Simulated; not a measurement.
**Where H_i (antibonding, by As) puts its levels in the gap of As2Ir (P2_1/c)**

Charge states of H_i (antibonding, by As) in As2Ir (P2_1/c), set against the band edges. Model: a cell of 24 host atoms with 1 H put in.

Main program and level: unnamed code; place-levels on PBEsol runs: charge-transition levels and formation energies with image-charge correction and potential alignment at the atomic sites; PAW set soft_1.

### 1. The structure

The cell holds 25 atoms: 16 As, 8 Ir and 1 H. Cell: a = 8.659 Å, b = 6.735 Å, c = 8.581 Å, α = 67.6°, β = 72.6°, γ = 66.4°. It derives from As2Ir (space group P2_1/c). Nearest the centre at fractional (0.329, 0.240, 0.380): H25 at 0.00 Å, As13 at 1.51 Å, As11 at 1.95 Å, Ir19 at 1.96 Å, As3 at 2.41 Å, As7 at 2.64 Å, Ir24 at 2.76 Å, Ir22 at 2.86 Å.

The host's dielectric constants go in as inputs: principal values (18.99, 19.56, 22.36) for the electrons alone, principal values (26.64, 26.93, 29.56) with the ions, computed on the host (DFPT, PBEsol).

The cell's shortest repeat is 6.7 Å.

### 2. Charge states

A transition level is the Fermi level at which two charge states cost the same, so each charge needs its own total energy, at its own relaxed structure.

Each atom starts 0.05 Å or so off its site in a random direction. Forces are taken at one point at (¼, ¼, ¼). The cell holds 1 electron more than the neutral one, with a uniform background that keeps it neutral on the whole.

The sampling was tested on the host first: at the k-points planned (1x1x1 shifted 0.25 0.25 0.25) its energy lies -0.007 eV an atom from the dense-mesh value, under the bound of 0.02 eV set for this test; that bounds the host's error, not the defect's.

One state's input; the others differ in charge, spin, start and seed, and in occupations where the table says so.

File qm1.relax/input.yaml:

```yaml
crystal:
  lattice:
    - [-2.40789204, 6.07657156, 5.6798892]
    - [3.65017187, 0.0, 5.6602695]
    - [6.05806391, 6.07657156, -0.0196197]
  atoms:
    - { symbol: As, position: [0.29715873, 0.57876461, 0.57552255] }
    - { symbol: As, position: [0.79715873, 0.0787646, 0.07552255] }
    - { symbol: As, position: [0.07552255, 0.54855412, 0.29715873] }
    - { symbol: As, position: [0.57552255, 0.04855412, 0.79715873] }
    - { symbol: As, position: [0.20284127, 0.9212354, 0.92447745] }
    - { symbol: As, position: [0.70284127, 0.4212354, 0.42447745] }
    - { symbol: As, position: [0.42447745, 0.95144588, 0.20284127] }
    - { symbol: As, position: [0.92447745, 0.45144588, 0.70284127] }
    - { symbol: As, position: [0.10886935, 0.07694027, 0.26130427] }
    - { symbol: As, position: [0.60886935, 0.57694027, 0.76130427] }
    - { symbol: As, position: [0.26130427, 0.05288612, 0.60886935] }
    - { symbol: As, position: [0.76130427, 0.55288612, 0.10886935] }
    - { symbol: As, position: [0.39113065, 0.42305973, 0.23869573] }
    - { symbol: As, position: [0.89113065, 0.92305973, 0.73869573] }
    - { symbol: As, position: [0.23869573, 0.44711388, 0.89113065] }
    - { symbol: As, position: [0.73869573, 0.94711388, 0.39113065] }
    - { symbol: Ir, position: [0.01031504, 0.78287588, 0.48981314] }
    - { symbol: Ir, position: [0.51031504, 0.28287588, 0.98981314] }
    - { symbol: Ir, position: [0.48981314, 0.21699594, 0.51031504] }
    - { symbol: Ir, position: [0.98981314, 0.71699594, 0.01031504] }
    - { symbol: Ir, position: [0.48968496, 0.71712412, 0.01018686] }
    - { symbol: Ir, position: [0.98968496, 0.21712412, 0.51018686] }
    - { symbol: Ir, position: [0.01018686, 0.28300406, 0.98968496] }
    - { symbol: Ir, position: [0.51018686, 0.78300406, 0.48968496] }
  supercell: [1, 1, 1]
  defects:
    - { interstitial: { symbol: H, position: [0.32942, 0.240022, 0.380176] } }
total_charge: -1
basis:
  ecutwfc: 420
  xc_grid: 2
hamiltonian:
  xc: pbesol
  pseudopotentials: { kind: paw, paw: { folder: soft_1 }, xc_functional: pbe }
kpoints:
  mp_grid: { grid: [1, 1, 1], shift: [0.25, 0.25, 0.25] }
scf:
  occupations: { method: fixed }
  max_iter: 60
output:
  forces: true
  charged_corrections:
    epsilon: [[19.36, 0.0, -0.27], [0.0, 22.36, 0.0], [-0.27, 0.0, 19.19]]
    static_epsilon: [[26.76, 0.0, -0.14], [0.0, 29.56, 0.0], [-0.14, 0.0, 26.81]]
relax:
  f_tol: 0.02
  max_steps: 80
  random_displacement: { amplitude: 0.05, seed: 1621 }
checkpoint:
  write: "../qm1.relax.run"
  compress: false
  write_wavefunctions: true
  write_every: 100000
```

On the command line:

```console
dft run input.yaml --threads 8 --pin off --max-ram 15073MiB --backend cpu --events-out ev --progress --plain --runs-dir out
```

Defect states can disperse in a cell of this size, so the energy is taken again at a 2×2×2 shifted mesh, on the relaxed structure.

The run of this state that the levels use, under PBEsol:

File qm1.point/input.yaml:

```yaml
crystal:
  checkpoint: "../qm1.relax.run"
  host: checkpoint
total_charge: -1
basis:
  ecutwfc: 420
  xc_grid: 2
hamiltonian:
  xc: pbesol
  pseudopotentials: { kind: paw, paw: { folder: soft_1 }, xc_functional: pbe }
kpoints:
  mp_grid: { grid: [2, 2, 2], shift: [0.5, 0.5, 0.5] }
scf:
  occupations: { method: fermi_dirac, width: 0.01 }
  max_iter: 60
output:
  forces: true
  eigenvalues: true
  charged_corrections:
    epsilon: [[19.36, 0.0, -0.27], [0.0, 22.36, 0.0], [-0.27, 0.0, 19.19]]
    static_epsilon: [[26.76, 0.0, -0.14], [0.0, 29.56, 0.0], [-0.14, 0.0, 26.81]]
    defect_position: [0.32942, 0.240022, 0.380176]
  eigenstates: { localisation: true }
  populations: true
  band_densities: [{ bands: [v1, v1] }, { bands: [c1, c1] }]
  write_density: true
  write_potential: true
  volumetric_format: npy
  elf: true
checkpoint:
  read: "../qm1.relax.run"
  write: "../qm1.point.run"
  compress: false
  write_wavefunctions: false
  write_every: 100000
```

Relaxations under PBEsol at one point at (¼, ¼, ¼); times on 8 threads of Arm Neoverse V2, shared host:

```
charge  moment (μB)  occupations    outcome  steps  largest displacement against the far atoms (Å)  time
    −1            0        fixed  converged     19                                            1.23  46 s
     0            1        fixed  converged     13                                            1.08  53 s
    +1            0        fixed  converged     15                                            1.20  34 s
    −1            2        fixed  converged     18                                            1.29  79 s
```

Single points under PBEsol at a 2×2×2 shifted mesh; times on 8 threads of Arm Neoverse V2, shared host:

```
charge  moment (μB)  occupations    outcome  time
    −1            0  fermi-dirac  converged  14 s
     0            1  fermi-dirac  converged  32 s
    +1            0  fermi-dirac  converged  14 s
    −1            2  fermi-dirac  converged  31 s
```

Distances (Å) from H25 to the nearest atoms after relaxation with PBEsol:

```
charge  moment (μB)       1.       2.       3.       4.       5.       6.
    −1            0  Ir 1.64  As 1.86  As 2.13  Ir 2.38  As 2.45  As 2.51
    −1            2  Ir 1.77  Ir 1.81  As 2.15  As 2.18  As 2.30  As 2.32
     0            1  Ir 1.66  As 1.87  Ir 2.18  As 2.31  As 2.37  As 2.38
    +1            0  Ir 1.73  Ir 1.87  As 2.07  As 2.26  As 2.29  As 2.31
```

### 3. place-levels, PBEsol, a 2×2×2 shifted mesh

A charged cell interacts with its images and the background, and its potential has another zero than the host's. place-levels removes the first by a point-charge model, screened by the static dielectric constant since the ions have relaxed around the charge, and the second by comparing potentials at atoms far from the defect.

The host is a run of the defect-free crystal in the same cutoffs, grids and k-points, so that basis and sampling errors cancel in part in the differences. Its band edges come from a run of the primitive cell that searches the zone for them. Chemical potentials are energies per atom of H (H2 molecule), run with the same functional and cutoff.

File levels.point.yaml:

```yaml
host:
  run: host.point.run
  levels_from: { run: edges.point.run }
states: [qm1.point.run, q0_M1.point.run, qp1.point.run, qm1_M2.point.run]
geometry_from:
  qm1.point.run: qm1.relax.run
  q0_M1.point.run: q0_M1.relax.run
  qp1.point.run: qp1.relax.run
  qm1_M2.point.run: qm1_M2.relax.run
  host.point.run: host.relax.run
chemical_potentials:
  H:
    energy: -15.609228
    dataset: "<sha256 of the dataset>"
epsilon:
  - [19.36, 0.0, -0.27]
  - [0.0, 22.36, 0.0]
  - [-0.27, 0.0, 19.19]
static_epsilon:
  - [26.76, 0.0, -0.14]
  - [0.0, 29.56, 0.0]
  - [-0.14, 0.0, 26.81]
vertical:
  - { from: qm1.point.run, to: qm1.point_neutral.run }
  - { from: qp1.point.run, to: qp1.point_neutral.run }
  - { from: qm1_M2.point.run, to: qm1_M2.point_neutral.run }
```

On the command line:

```console
dft place-levels levels.point.yaml -- --threads 8 --pin off --max-ram 15073MiB
```

Numbers of over 12 decimals in the logs are rounded to 6 here.

Output:

```text
[... repeated set-up lines and file paths are left out, and long positions are rounded to six places ...]
(+1/0) 0.782 eV above the valence edge, in the conduction band; not on the lower envelope
(0/-1) 0.729 eV above the valence edge, 0.035 eV under the conduction edge; not on the lower envelope
(+1/-1) 0.755 eV above the valence edge, 0.008 eV under the conduction edge: charges between them are lowest nowhere
formation energy of charge +1: +0.768 eV with the Fermi level at the valence edge
formation energy of charge 0: +1.550 eV with the Fermi level at the valence edge
formation energy of charge -1: +2.278 eV with the Fermi level at the valence edge
vertical -1 to 0: no energy, since no alignment is typed
  the change from vertical[0].from (qm1.point.run) to vertical[0].to (qm1.point_neutral.run): by its potential at epsilon [[19.36, 0, -0.27], [0, 22.36, 0], [-0.27, 0, 19.19]] it stands at 0.487 0.866 0.512, with an rms radius of about 4.0 Å (2.1 2.5 2.3 Å [...]
vertical +1 to 0: no energy, since no alignment is typed
  the change from vertical[1].from (qp1.point.run) to vertical[1].to (qp1.point_neutral.run): by its potential at epsilon [[19.36, 0, -0.27], [0, 22.36, 0], [-0.27, 0, 19.19]] it stands at 0.459 0.894 0.501, with an rms radius of about 4.8 Å (2.7 2.8 2.8 Å [...]
vertical -1 to 0: no energy, since no alignment is typed
  the change from vertical[2].from (qm1_M2.point.run) to vertical[2].to (qm1_M2.point_neutral.run): by its potential at epsilon [[19.36, 0, -0.27], [0, 22.36, 0], [-0.27, 0, 19.19]] it is spread over the cell along a vector, with an rms radius of about 5.2 Å [...]
  edges by pbesol of host.levels_from (edges.point.run), its mesh sampled to repeats of 30.29 Å (the valence edge +0.328 eV and the conduction edge -0.130 eV from those of the host's own run), gap 0.763 eV; the host is sampled to repeats of 17.16 Å
  the defect's cells are sampled to repeats of 17.16 Å, like sampling
  charge +1: -171453.3829 eV with its correction of +0.139 eV, at epsilon [[26.76, 0, -0.14], [0, 29.56, 0], [-0.14, 0, 26.81]], aligned at sites: +0.0400 eV, mean over 13 atomic sites at or beyond 3.37 Å from the defect at [0.3294, 0.2400, 0.3802], with [...]
  charge 0: +0.000 eV for its dipole among its images, +0.000 omitted
  charge -1: -171422.0448 eV with its correction of -0.041 eV, at epsilon [[26.76, 0, -0.14], [0, 29.56, 0], [-0.14, 0, 26.81]], aligned at sites: +0.1400 eV, mean over 13 atomic sites at or beyond 3.37 Å from the defect at [0.3294, 0.2400, 0.3802], with [...]
  charge -1: states[3] (qm1_M2.point.run) stands 0.289 eV higher, with a moment of 2.00 μB against 0.00
  states[3] (qm1_M2.point.run): levels filled in part (TS 0.004 eV): its energy is of no whole electron's
  of states[2] (qp1.point.run): it parts from the run at its places by a charge that spreads by about 2.8 Å along one vector (1 Å or more is wide), by its potential at epsilon [[19.36, 0, -0.27], [0, 22.36, 0], [-0.27, 0, 19.19]], taken for that of held ions [...]
  of states[1] (q0_M1.point.run): its moments are held at its close (magnetization.spin_locking), by a field of 0.024 eV a Bohr magneton, and its energy and levels are of the state that this holds: a run that lets them go can end lower
  of states[0] (qm1.point.run): it parts from the run at its places by a charge that spreads by about 2.5 Å along one vector (1 Å or more is wide), by its potential at epsilon [[19.36, 0, -0.27], [0, 22.36, 0], [-0.27, 0, 19.19]], taken for that of held ions [...]
  of states[3] (qm1_M2.point.run): how wide its charge is, is not read beside other atoms or cores, and a band state would take no correction. [...]
  of vertical[0].from (qm1.point.run): it parts from the run at its places by a charge that spreads by about 2.5 Å along one vector (1 Å or more is wide), by its potential at epsilon [[19.36, 0, -0.27], [0, 22.36, 0], [-0.27, 0, 19.19]], taken for that of [...]
  of vertical[0].to (qm1.point_neutral.run): its moments are held at its close (magnetization.spin_locking), by a field of 0.060 eV a Bohr magneton, and its energy and levels are of the state that this holds: a run that lets them go can end lower
  of vertical[1].from (qp1.point.run): its displacements don't fall off away from the defect: farther atoms stand 0.017 Å off the host's places. [...]
  vertical[1].to (qp1.point_neutral.run): levels filled in part (TS 0.002 eV): its energy is of no whole electron's
  of vertical[1].to (qp1.point_neutral.run): its displacements don't fall off away from the defect: farther atoms stand 0.017 Å off the host's places. [...]
  vertical[2].from (qm1_M2.point.run): levels filled in part (TS 0.004 eV): its energy is of no whole electron's
  of vertical[2].from (qm1_M2.point.run): its displacements don't fall off away from the defect: farther atoms stand 0.021 Å off the host's places. [...]
  of vertical[2].to (qm1_M2.point_neutral.run): its displacements don't fall off away from the defect: farther atoms stand 0.021 Å off the host's places. [...]
```

Wall time 0.34 s (8 threads of Arm Neoverse V2, shared host).

Under PBEsol the gap is 0.76 eV, (+1/0) 0.78 (outside the gap), (0/−1) 0.73 eV; the steps are inverted, so the lowest state changes at (+1/−1) 0.76 eV.

Levels between the charges placed, in eV above the valence top:

```
        gap (eV)  (+1/0)  (0/−1)
PBEsol      0.76    0.78    0.73
```

Corrections by state:

```
charge  moment (μB)  image terms and alignment (eV)  band filling (eV)                                  ε used  over the lowest of its charge, as the program ranks them, band filling apart (eV)
    +1          0.0                           0.139                  -  principal values (26.64, 26.93, 29.56)                                                                              0.000
     0          1.0                           0.000                  -                                       -                                                                              0.000
    −1          0.0                          -0.041                  -  principal values (26.64, 26.93, 29.56)                                                                              0.000
    −1          2.0                          -0.076                  -  principal values (26.64, 26.93, 29.56)                                                                              0.289
```

The charged structures listed were also run neutral, and place-levels reads from each pair, by the potential or the spins, how wide the charge is by which they differ; that can be the carrier of either run.

```
charge  rms radius (Å)  spread where it is widest against the cell (Å)  wide from (Å)  reading
    +1             4.8                                            2.81           1.02     wide
    −1             4.0                                            2.50           1.02     wide
```

The neutral runs of these pairs need not share the spin of the lowest neutral state, and very wide values only mean spread over the cell.

From the program's caveats on the states, each cut to its opening words:

- charge +1: it parts from the run at its places by a charge that spreads by about 2.8 Å along one vector (1 Å or more is wide), by its potential at epsilon [[19.36, 0, [...]
- charge +1: its displacements don't fall off away from the defect: farther atoms stand 0.017 Å off the host's places
- charge 0 (1 μB): its moments are held at its close (magnetization.spin_locking), by a field of 0.024 eV a Bohr magneton, and its energy and levels are of the state that this [...]
- charge −1: it parts from the run at its places by a charge that spreads by about 2.5 Å along one vector (1 Å or more is wide), by its potential at epsilon [[19.36, 0, [...]
- charge −1: the host's ions (past the first shell or, of a walk that freed a part, those that it held) aren't shown at rest: they stand up to 0.177 Å off their sites, 0.74 [...]
- charge −1 (2 μB): how wide its charge is, is not read beside other atoms or cores, and a band state would take no correction
- charge −1 (2 μB): the host's ions (past the first shell or, of a walk that freed a part, those that it held) aren't shown at rest: they stand up to 0.072 Å off their sites, 0.82 [...]
- charge −1 (2 μB): its displacements don't fall off away from the defect: farther atoms stand 0.021 Å off the host's places
- charge −1 (2 μB): its moments are held at its close (magnetization.spin_locking), by a field of 0.160 eV a Bohr magneton, and its energy and levels are of the state that this [...]

The host's formation energy from the elements is -0.483 eV per atom; it sets how far the chemical potentials can move.

Limit set by the element alone; other compounds of these elements are not counted. Chemical potentials from the elements' reference states: As 0.00 eV, Ir -1.45 eV, H 0.00 eV. Formation energy by charge state (As-rich; gap 0.76 eV):

```
charge  at valence top (eV)  at conduction bottom (eV)  correction included (eV)
    +1                 0.77                       1.53                      0.14
     0                 1.55                       1.55                      0.00
    −1                 2.28                       1.52                     -0.04
```

| Fermi level (eV) | lowest formation energy (eV) |
| --- | --- |
| 0.00 | 0.77 |
| 0.07 | 0.84 |
| 0.14 | 0.91 |
| 0.21 | 0.98 |
| 0.28 | 1.04 |
| 0.35 | 1.11 |
| 0.42 | 1.18 |
| 0.49 | 1.25 |
| 0.56 | 1.32 |
| 0.62 | 1.39 |
| 0.69 | 1.46 |
| 0.76 | 1.52 |

Limit set by the element alone; other compounds of these elements are not counted. Chemical potentials from the elements' reference states: Ir 0.00 eV, As -0.72 eV, H 0.00 eV. Formation energy by charge state (Ir-rich; gap 0.76 eV):

```
charge  at valence top (eV)  at conduction bottom (eV)  correction included (eV)
    +1                 0.77                       1.53                      0.14
     0                 1.55                       1.55                      0.00
    −1                 2.28                       1.52                     -0.04
```

```csv
Fermi level (eV),lowest formation energy (eV)
0.00,0.77
0.07,0.84
0.14,0.91
0.21,0.98
0.28,1.04
0.35,1.11
0.42,1.18
0.49,1.25
0.56,1.32
0.62,1.39
0.69,1.46
0.76,1.52
```

### 4. Effect of the sampling

The relaxations' own energies give the levels at their sampling, for comparison.

File levels.relax_mesh.yaml:

```yaml
host:
  run: host.relax.run
  levels_from: { run: edges.relax.run }
states: [qm1.relax.run, q0_M1.relax.run, qp1.relax.run, qm1_M2.relax.run]
chemical_potentials:
  H:
    energy: -15.609228
    dataset: "<sha256 of the dataset>"
```

On the command line:

```console
dft place-levels levels.relax_mesh.yaml -- --threads 8 --pin off --max-ram 15073MiB
```

Output:

```text
[...]
formation energy of charge +1: +0.727 eV with the Fermi level at the valence edge
formation energy of charge 0: +1.370 eV with the Fermi level at the valence edge
formation energy of charge -1: +1.940 eV with the Fermi level at the valence edge
  edges by pbesol of host.levels_from (edges.relax.run), its mesh sampled to repeats of 30.29 Å (the valence edge +0.333 eV and the conduction edge -0.100 eV from those of the host's own run), gap 0.763 eV; the host is sampled to repeats of 8.58 Å
[... the lines on each state left out ...]
```

Run time: 0.12 s. Hardware: 8 threads.

Levels between neighbouring charges, in eV above the valence top:

```
                        gap (eV)  (+1/0)  (0/−1)
one point at (¼, ¼, ¼)      0.76    0.64    0.57
  a 2×2×2 shifted mesh      0.76    0.78    0.73
```

Going from one point at (¼, ¼, ¼) to a 2×2×2 shifted mesh moves the levels that carry no band-filling term by up to 0.16 eV and formation energies against the elements by up to 0.34 eV.

(Part 1 of 2 ends here.)

[Logs are printed without paths, hosts, clocks, repeated set-up lines and the standing remarks that a program may print on its own settings, such as how far it seeks lower states.]

[Hosts, paths, dates, database ids (printed as entryN), source tags and the programs' standing remarks are cut or masked in the printed files.]

[Where a table of states has a column of steps, it counts the stored structures, which are thinned; the runs took as many ionic steps or more.]

[A defect's name tells the site on which it was built; relaxed atoms can leave that site.]

[For some hosts the program warned that the k-mesh of the response run may be too coarse for force constants and the static dielectric constant; such warnings are not shown here.]
